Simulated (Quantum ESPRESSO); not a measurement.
# MgTe: deformation potentials from strained cells, part 2 of 3

What does a small strain do to the gap and valleys of MgTe?

Quantum ESPRESSO 7.5; DFT PBEsol, scalar-relativistic, plane waves, PseudoDojo norm-conserving pseudopotentials.

So far. Step 2 (Ground state): At this level the gap is 2.42 eV on the k-mesh of the self-consistent run, which can miss the band edges. Step 3 (Effective masses): The refined gap is 2.424 eV, within a few meV of the value on the ground-state mesh. Spin–orbit coupling is left out, and with these heavy atoms it can move the edges and change the masses.

### Step 9. Strained cell: along x, +1 %

Contents of bands.in:

```
&CONTROL
  verbosity = 'high'
  calculation   = 'bands'
  prefix        = 'x'
  outdir        = './tmp'
  pseudo_dir    = './pseudo'
/
&SYSTEM
  nbnd = 33
  ibrav       = 0
  nat         = 4
  ntyp        = 2
  ecutwfc     = 84.0
  occupations = 'fixed'
/
&ELECTRONS
  diago_full_acc = .true.
  diago_thr_init = 1.0d-9
  conv_thr         = 1.0d-10
  mixing_beta      = 0.7
  electron_maxstep = 100
/
ATOMIC_SPECIES
 Mg     24.3050  Mg.upf
 Te    127.6000  Te.upf
CELL_PARAMETERS angstrom
     4.565200000    0.000000000    0.000000000
    -2.282600000    3.914435000    0.000000000
     0.000000000    0.000000000    7.330000000
ATOMIC_POSITIONS crystal
 Mg     0.332563982   0.665128963   0.003271397
 Mg     0.667436018   0.334871037   0.503271397
 Te     0.332495192   0.664991384   0.381728603
 Te     0.667504808   0.335008616   0.881728603
K_POINTS crystal
 8
   0.000000000  0.000000000  0.000000000 1
   0.500000000  0.500000000 -0.352402049 1
   0.000000000  0.500000000 -0.352402049 1
   0.500000000  0.000000000 -0.352402049 1
   0.500000000  0.500000000  0.000000000 1
   0.000000000  0.500000000  0.000000000 1
   0.500000000  0.000000000  0.000000000 1
   0.000000000  0.000000000  0.000000000 1
```

Launch:

```bash
OMP_NUM_THREADS=1 mpirun -n 4 pw.x -nk 4 -in bands.in > bands.out
```

Log:

```text
[banner, memory and clock lines left out]
Program PWSCF v.7.5

     Atomic positions and unit cell read from directory:
     ./tmp/x.save/

     Message from routine setup:
     using ibrav=0 with symmetry is DISCOURAGED, use correct ibrav instead

     G-vector sticks info

     bravais-lattice index     =            0
     lattice parameter (alat)  =       8.6270  a.u.
     unit-cell volume          =     883.9536 (a.u.)^3
     number of atoms/cell      =            4
     number of atomic types    =            2
     number of electrons       =        52.00
[...]
10.9489

          k = 0.5000 0.8747-0.2195 ( 11476 PWs)   bands (ev):

[...]
12.7062

          k = 0.0000 0.5831-0.2195 ( 11486 PWs)   bands (ev):

[...]
12.6494

          k = 0.5000 0.2916-0.2195 ( 11476 PWs)   bands (ev):

[...]
12.7062

     [... levels at further points cut ...]
          k = 0.0000 0.0000 0.0000 ( 11529 PWs)   bands (ev):

[...]
-30.4798 -30.4793  -5.7156  -5.0595   1.2928   4.0803   4.1411   4.6026
     4.6502   4.6909   7.1265   7.5715   9.8733   9.9450  10.3884  10.8985
    10.9489

     XML data file, pseudopotentials, collected wavefunctions
```

Elapsed: 6.9 s, on 4 MPI ranks of Arm Neoverse V2, shared host; peak memory 0.18 GiB; 27 s of CPU time.

From the highest filled level of the list; bands 1 to 26 are filled. Levels at the listed points:

```csv
k1,k2,k3,band 24 (eV),band 25 (eV),band 26 (eV),band 27 (eV),band 28 (eV),band 29 (eV)
0,0,0,-0.0882,-0.0407,0,2.436,2.881,5.182
0.5,0.5,-0.3524,-1.127,-0.7692,-0.7606,2.946,3.297,4.405
0,0.5,-0.3524,-1.194,-0.8244,-0.7636,2.924,3.233,4.43
0.5,0,-0.3524,-1.127,-0.7692,-0.7605,2.946,3.297,4.405
0.5,0.5,0,-1.321,-1.09,-0.486,3.045,3.838,4.232
0,0.5,0,-1.389,-1.072,-0.5471,2.969,3.759,4.2
0.5,0,0,-1.321,-1.09,-0.486,3.045,3.838,4.232
0,0,0,-0.0882,-0.0407,0,2.436,2.881,5.182
```

### Step 10. Ground state of the strained cell: along x, -1 %

The same strain reversed: the difference of the two runs gives the linear term.

The cell differs from the one that the last finished run ended in (a 4.565 → 4.475 Å, b 4.531 → 4.509 Å, γ 120.2 → 119.8°).

Contents of relax.in:

```
&CONTROL
  calculation   = 'relax'
  prefix        = 'x'
  outdir        = './tmp'
  pseudo_dir    = './pseudo'
  tprnfor       = .true.
  tstress       = .true.
  forc_conv_thr = 1.5d-04
  etot_conv_thr = 1.0d-06
  nstep         = 40
/
&SYSTEM
  ibrav       = 0
  nat         = 4
  ntyp        = 2
  ecutwfc     = 84.0
  occupations = 'fixed'
  nbnd        = 28
/
&ELECTRONS
  conv_thr         = 1.0d-10
  mixing_beta      = 0.7
  electron_maxstep = 100
/
&IONS
/
ATOMIC_SPECIES
 Mg     24.3050  Mg.upf
 Te    127.6000  Te.upf
CELL_PARAMETERS angstrom
     4.474800000    0.000000000    0.000000000
    -2.237400000    3.914435000    0.000000000
     0.000000000    0.000000000    7.330000000
ATOMIC_POSITIONS crystal
 Mg     0.333333000   0.666667000   0.000000000
 Mg     0.666667000   0.333333000   0.500000000
 Te     0.333333000   0.666667000   0.385000000
 Te     0.666667000   0.333333000   0.885000000
K_POINTS automatic
 6 6 4 0 0 0
```

Launch:

```bash
OMP_NUM_THREADS=1 mpirun -n 4 pw.x -nk 4 -in relax.in > relax.out
```

Log:

```text
[banner, memory and clock lines left out]
Program PWSCF v.7.5

     Message from routine setup:
     using ibrav=0 with symmetry is DISCOURAGED, use correct ibrav instead

     G-vector sticks info

     bravais-lattice index     =            0
     lattice parameter (alat)  =       8.4561  a.u.
     unit-cell volume          =     866.4496 (a.u.)^3
     number of atoms/cell      =            4
     number of atomic types    =            2
     number of electrons       =        52.00
[...]
bfgs converged in   9 scf cycles and   8 bfgs steps
     (criteria: energy <  1.0E-06 Ry, force <  1.5E-04 Ry/Bohr)

     End of BFGS Geometry Optimization

     Final energy             =    -656.1812206644 Ry

     File ./tmp/x.bfgs deleted, as requested
Begin final coordinates

ATOMIC_POSITIONS (crystal)
[...]
Te               0.3342074208        0.6684158416        0.3806052463
Te               0.6657925792        0.3315841584        0.8806052463
End final coordinates

     XML data file, charge density, pseudopotentials, collected wavefunctions
[key lines of the parts left out:]
!    total energy              =    -656.18122066 Ry
convergence has been achieved in   5 iterations
```

The job ended after 5.6 min (4 MPI ranks; peak memory 0.18 GiB; 23 min of CPU time).

Relaxation path:

```csv
step,energy less that of the first step (eV),largest force (eV/Å)
1,0.0000,0.2724
2,-0.0056,0.2298
3,-0.0106,0.1811
4,-0.0159,0.1048
5,-0.0184,0.0106
6,-0.0184,0.0067
7,-0.0184,0.0056
8,-0.0184,0.0045
9,-0.0184,0.0029
```

The atoms that moved most (Å):

```csv
atom,dx,dy,dz,length
Te4,0.000,-0.007,-0.032,0.033
Te3,0.000,0.007,-0.032,0.033
Mg2,0.000,-0.005,0.032,0.033
Mg1,0.000,0.005,0.032,0.033
```

The relaxed structure:

```cif
data_structure
_symmetry_space_group_name_H-M 'P 1'
_symmetry_Int_Tables_number 1
_cell_length_a 4.4748
_cell_length_b 4.5087
_cell_length_c 7.3300
_cell_angle_alpha 90.000
_cell_angle_beta 90.000
_cell_angle_gamma 119.751
_cell_volume 128.39
loop_
_atom_site_label
_atom_site_type_symbol
_atom_site_fract_x
_atom_site_fract_y
_atom_site_fract_z
_atom_site_occupancy
Mg1 Mg 0.33399 0.66798 0.00439 1
Mg2 Mg 0.66601 0.33202 0.50439 1
Te3 Te 0.33421 0.66842 0.38061 1
Te4 Te 0.66579 0.33158 0.88061 1
```

The relaxation ends 4.6 meV an atom lower, with a largest force of 0.0029 eV/Å.

### Step 11. Strained cell: along x, -1 %

Changes to bands.in since step 9:

```diff
@@ -26,10 +26,10 @@
 CELL_PARAMETERS angstrom
-     4.565200000    0.000000000    0.000000000
-    -2.282600000    3.914435000    0.000000000
+     4.474800000    0.000000000    0.000000000
+    -2.237400000    3.914435000    0.000000000
      0.000000000    0.000000000    7.330000000
 ATOMIC_POSITIONS crystal
- Mg     0.332563982   0.665128963   0.003271397
- Mg     0.667436018   0.334871037   0.503271397
- Te     0.332495192   0.664991384   0.381728603
- Te     0.667504808   0.335008616   0.881728603
+ Mg     0.333991640   0.667984279   0.004394754
+ Mg     0.666008360   0.332015721   0.504394754
+ Te     0.334207421   0.668415842   0.380605246
+ Te     0.665792579   0.331584158   0.880605246
 K_POINTS crystal
```

Launch:

```bash
OMP_NUM_THREADS=1 mpirun -n 4 pw.x -nk 4 -in bands.in > bands.out
```

Log:

```text
[banner, memory and clock lines left out]
Program PWSCF v.7.5

     Atomic positions and unit cell read from directory:
     ./tmp/x.save/

     Message from routine setup:
     using ibrav=0 with symmetry is DISCOURAGED, use correct ibrav instead

     G-vector sticks info

     bravais-lattice index     =            0
     lattice parameter (alat)  =       8.4561  a.u.
     unit-cell volume          =     866.4496 (a.u.)^3
     number of atoms/cell      =            4
     number of atomic types    =            2
     number of electrons       =        52.00
[...]
11.2090

          k = 0.5000 0.8574-0.2151 ( 11268 PWs)   bands (ev):

[...]
12.9062

          k = 0.0000 0.5716-0.2151 ( 11240 PWs)   bands (ev):

[...]
12.9685

          k = 0.5000 0.2858-0.2151 ( 11268 PWs)   bands (ev):

[...]
12.9062

     [... levels at further points cut ...]
          k = 0.0000 0.0000 0.0000 ( 11293 PWs)   bands (ev):

[...]
-30.2936 -30.2931  -5.5879  -4.9173   1.3982   4.3043   4.3681   4.8228
     4.8479   4.8725   7.4125   7.8776  10.1324  10.2077  10.5439  11.1565
    11.2090

     XML data file, pseudopotentials, collected wavefunctions
```

It took 6.6 s on 4 MPI ranks; peak memory 0.18 GiB; 26 s of CPU time.

From the highest filled level of the list; bands 1 to 26 are filled. Levels at the listed points:

```csv
k1,k2,k3,band 24 (eV),band 25 (eV),band 26 (eV),band 27 (eV),band 28 (eV),band 29 (eV)
0,0,0,-0.0497,-0.0246,0,2.54,3.005,5.26
0.5,0.5,-0.3524,-1.158,-0.7962,-0.7893,2.938,3.29,4.422
0,0.5,-0.3524,-1.088,-0.8029,-0.7228,2.958,3.354,4.397
0.5,0,-0.3524,-1.158,-0.7962,-0.7892,2.938,3.29,4.422
0.5,0.5,0,-1.353,-1.103,-0.5132,3.039,3.821,4.207
0,0.5,0,-1.282,-1.124,-0.4495,3.117,3.897,4.247
0.5,0,0,-1.353,-1.103,-0.5132,3.04,3.821,4.207
0,0,0,-0.0497,-0.0246,0,2.54,3.005,5.26
```

### Step 12. Ground state of the strained cell: along z, +1 %

A stretch along z gives the potentials and stresses for that axis.

The cell differs from the one that the last finished run ended in (a 4.475 → 4.520 Å, b 4.509 → 4.520 Å, c 7.330 → 7.403 Å, γ 119.8 → 120.0°).

Changes to relax.in since step 10:

```diff
@@ -30,5 +30,5 @@
 CELL_PARAMETERS angstrom
-     4.474800000    0.000000000    0.000000000
-    -2.237400000    3.914435000    0.000000000
-     0.000000000    0.000000000    7.330000000
+     4.520000000    0.000000000    0.000000000
+    -2.260000000    3.914435000    0.000000000
+     0.000000000    0.000000000    7.403300000
 ATOMIC_POSITIONS crystal
```

Launch:

```bash
OMP_NUM_THREADS=1 mpirun -n 4 pw.x -nk 4 -in relax.in > relax.out
```

Log:

```text
[banner, memory and clock lines left out]
Program PWSCF v.7.5

     Message from routine setup:
     using ibrav=0 with symmetry is DISCOURAGED, use correct ibrav instead

     G-vector sticks info

     bravais-lattice index     =            0
     lattice parameter (alat)  =       8.5416  a.u.
     unit-cell volume          =     883.9536 (a.u.)^3
     number of atoms/cell      =            4
     number of atomic types    =            2
     number of electrons       =        52.00
[...]
bfgs converged in   7 scf cycles and   6 bfgs steps
     (criteria: energy <  1.0E-06 Ry, force <  1.5E-04 Ry/Bohr)

     End of BFGS Geometry Optimization

     Final energy             =    -656.1825819547 Ry

     File ./tmp/x.bfgs deleted, as requested
Begin final coordinates

ATOMIC_POSITIONS (crystal)
[...]
Te               0.3333330000        0.6666670000        0.3800712481
Te               0.6666670000        0.3333330000        0.8800712481
End final coordinates

     XML data file, charge density, pseudopotentials, collected wavefunctions
[key lines of the parts left out:]
!    total energy              =    -656.18258195 Ry
convergence has been achieved in   4 iterations
```

It took 2.7 min on 4 MPI ranks; peak memory 0.18 GiB.

The relaxation ends 5.3 meV an atom lower, with a largest force of 3.1e-4 eV/Å.

### Step 13. Strained cell: along z, +1 %

Changes to bands.in since step 11:

```diff
@@ -26,10 +26,10 @@
 CELL_PARAMETERS angstrom
-     4.474800000    0.000000000    0.000000000
-    -2.237400000    3.914435000    0.000000000
-     0.000000000    0.000000000    7.330000000
+     4.520000000    0.000000000    0.000000000
+    -2.260000000    3.914435000    0.000000000
+     0.000000000    0.000000000    7.403300000
 ATOMIC_POSITIONS crystal
- Mg     0.333991640   0.667984279   0.004394754
- Mg     0.666008360   0.332015721   0.504394754
- Te     0.334207421   0.668415842   0.380605246
- Te     0.665792579   0.331584158   0.880605246
+ Mg     0.333333000   0.666667000   0.004928752
+ Mg     0.666667000   0.333333000   0.504928752
+ Te     0.333333000   0.666667000   0.380071248
+ Te     0.666667000   0.333333000   0.880071248
 K_POINTS crystal
```

Launch:

```bash
OMP_NUM_THREADS=1 mpirun -n 4 pw.x -nk 4 -in bands.in > bands.out
```

Log:

```text
[banner, memory and clock lines left out]
Program PWSCF v.7.5

     Atomic positions and unit cell read from directory:
     ./tmp/x.save/

     Message from routine setup:
     using ibrav=0 with symmetry is DISCOURAGED, use correct ibrav instead

     G-vector sticks info

     bravais-lattice index     =            0
     lattice parameter (alat)  =       8.5416  a.u.
     unit-cell volume          =     883.9536 (a.u.)^3
     number of atoms/cell      =            4
     number of atomic types    =            2
     number of electrons       =        52.00
[...]
10.9539

          k = 0.5000 0.8660-0.2152 ( 11478 PWs)   bands (ev):

[...]
12.6467

          k = 0.0000 0.5774-0.2152 ( 11478 PWs)   bands (ev):

[...]
12.6467

          k = 0.5000 0.2887-0.2152 ( 11478 PWs)   bands (ev):

[...]
12.6467

     [... levels at further points cut ...]
          k = 0.0000 0.0000 0.0000 ( 11513 PWs)   bands (ev):

[...]
-30.4811 -30.4811  -5.7150  -5.0823   1.2660   4.1655   4.1655   4.6242
     4.6558   4.6558   7.1172   7.6652   9.9643   9.9643  10.2764  10.9538
    10.9539

     XML data file, pseudopotentials, collected wavefunctions
```

The job ended after 6.4 s (4 MPI ranks; peak memory 0.18 GiB; 25 s of CPU time).

From the highest filled level of the list; bands 1 to 26 are filled. Levels at the listed points:

```csv
k1,k2,k3,band 24 (eV),band 25 (eV),band 26 (eV),band 27 (eV),band 28 (eV),band 29 (eV)
0,0,0,-0.0316,-1.00e-4,0,2.461,3.009,5.309
0.5,0.5,-0.3524,-1.078,-0.7769,-0.7253,2.947,3.329,4.392
0,0.5,-0.3524,-1.078,-0.777,-0.7253,2.947,3.329,4.392
0.5,0,-0.3524,-1.078,-0.777,-0.7253,2.947,3.329,4.392
0.5,0.5,0,-1.265,-1.067,-0.4626,3.105,3.836,4.186
0,0.5,0,-1.265,-1.067,-0.4626,3.105,3.836,4.186
0.5,0,0,-1.265,-1.067,-0.4626,3.105,3.836,4.186
0,0,0,-0.0316,-1.00e-4,0,2.461,3.009,5.309
```

### Step 14. Ground state of the strained cell: along z, -1 %

The opposite sign, so that central differences cancel the even orders.

The cell differs from the one that the last finished run ended in (c 7.403 → 7.257 Å).

Changes to relax.in since step 12:

```diff
@@ -32,3 +32,3 @@
     -2.260000000    3.914435000    0.000000000
-     0.000000000    0.000000000    7.403300000
+     0.000000000    0.000000000    7.256700000
 ATOMIC_POSITIONS crystal
```

Launch:

```bash
OMP_NUM_THREADS=1 mpirun -n 4 pw.x -nk 4 -in relax.in > relax.out
```

Log:

```text
[banner, memory and clock lines left out]
Program PWSCF v.7.5

     Message from routine setup:
     using ibrav=0 with symmetry is DISCOURAGED, use correct ibrav instead

     G-vector sticks info

     bravais-lattice index     =            0
     lattice parameter (alat)  =       8.5416  a.u.
     unit-cell volume          =     866.4496 (a.u.)^3
     number of atoms/cell      =            4
     number of atomic types    =            2
     number of electrons       =        52.00
[...]
bfgs converged in   6 scf cycles and   5 bfgs steps
     (criteria: energy <  1.0E-06 Ry, force <  1.5E-04 Ry/Bohr)

     End of BFGS Geometry Optimization

     Final energy             =    -656.1811975302 Ry

     File ./tmp/x.bfgs deleted, as requested
Begin final coordinates

ATOMIC_POSITIONS (crystal)
[...]
Te               0.3333330000        0.6666670000        0.3823107285
Te               0.6666670000        0.3333330000        0.8823107285
End final coordinates

     XML data file, charge density, pseudopotentials, collected wavefunctions
[key lines of the parts left out:]
!    total energy              =    -656.18119753 Ry
convergence has been achieved in   5 iterations
```

The job ended after 2.5 min (4 MPI ranks; peak memory 0.18 GiB; 10 min of CPU time).

The relaxation ends 1.6 meV an atom lower, with a largest force of 8.1e-5 eV/Å.

(Continued in part 3 of 3.)

[Launcher and loader lines and one remark on files are left out of these logs.]

[Logs are printed without paths, hosts, clocks, repeated set-up lines and the standing remarks that a program may print on its own settings, such as how far it seeks lower states.]

[Hosts, paths, dates, database ids (printed as entryN), source tags and the programs' standing remarks are cut or masked in the printed files.]
